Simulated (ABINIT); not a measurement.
Two runs on BN (Qingsongite).

```cif
data_structure
_symmetry_space_group_name_H-M 'P 1'
_symmetry_Int_Tables_number 1
_cell_length_a 2.5562
_cell_length_b 2.5562
_cell_length_c 2.5562
_cell_angle_alpha 60.000
_cell_angle_beta 60.000
_cell_angle_gamma 60.000
_cell_volume 11.81
loop_
_atom_site_label
_atom_site_type_symbol
_atom_site_fract_x
_atom_site_fract_y
_atom_site_fract_z
_atom_site_occupancy
B1 B 0.00000 0.00000 0.00000 1
N2 N 0.25000 0.25000 0.25000 1
```

The cell and positions come from the Crystallography Open Database and are kept as given unless a step says otherwise.

The first (ABINIT, G0W0 on LDA, norm-conserving files, 8×8×8 mesh, 68 bands, screening to 244.9 eV, Godby-Needs plasmon pole) moved the gap on the mesh from 4.42 eV to 6.21 eV.

What gap does the second give (ABINIT, G0W0 on LDA, norm-conserving files, 8×8×8 mesh, 68 bands, screening to 244.9 eV, contour deformation)?

6.28 eV, that is +0.07 eV from the first. These two treatments agree here; that need not hold for other pole counts or grids.

Wall times in the study that this comes from, which may hold more runs than are used here (ABINIT, LDA, BN, 2 atoms, cutoff 36 Ha), all on 4 MPI ranks of Arm Neoverse N1, shared host:

| run | k-mesh | bands | screening cutoff | frequencies | wall time |
| --- | --- | --- | --- | --- | --- |
| SCF | 10×10×10 | – | – | – | 7.1 s |
| states at fixed density | 8×8×8 | 76 | – | – | 13 s |
| screening | 8×8×8 | 68 | 9 Ha | plasmon pole | 89 s |
| G0W0 self-energy | 8×8×8 | 68 | 9 Ha | plasmon pole | 16 min |
| screening | 8×8×8 | 68 | 9 Ha | – | 2.5 min |
| G0W0 self-energy | 8×8×8 | 68 | 9 Ha | contour deformation | 9.6 min |

Each time is that of one step. Some steps read the files of earlier runs, which need not all be listed here.

[Paths, hosts, dates, memory and timing lines, banners, echoed tables and standing remarks are left out of the program output.]

[Logs are printed without paths, hosts, clocks, repeated set-up lines and the standing remarks that a program may print on its own settings, such as how far it seeks lower states.]

[Runs of the session that timed out or met a known fault of the program may be left out.]

[Hosts, paths, dates, database ids (printed as entryN), source tags and the programs' standing remarks are cut or masked in the printed files.]

[G0W0 gaps are taken among the corrected bands and points alone; a level outside them can change the order at an edge.]

[Where the unnamed code stands beside ABINIT at settings called matched, ABINIT's density can come from a denser mesh and the files from another edition; pairs whose starting gaps differed by over 0.03 eV were left out, so agreement reads better than it is.]
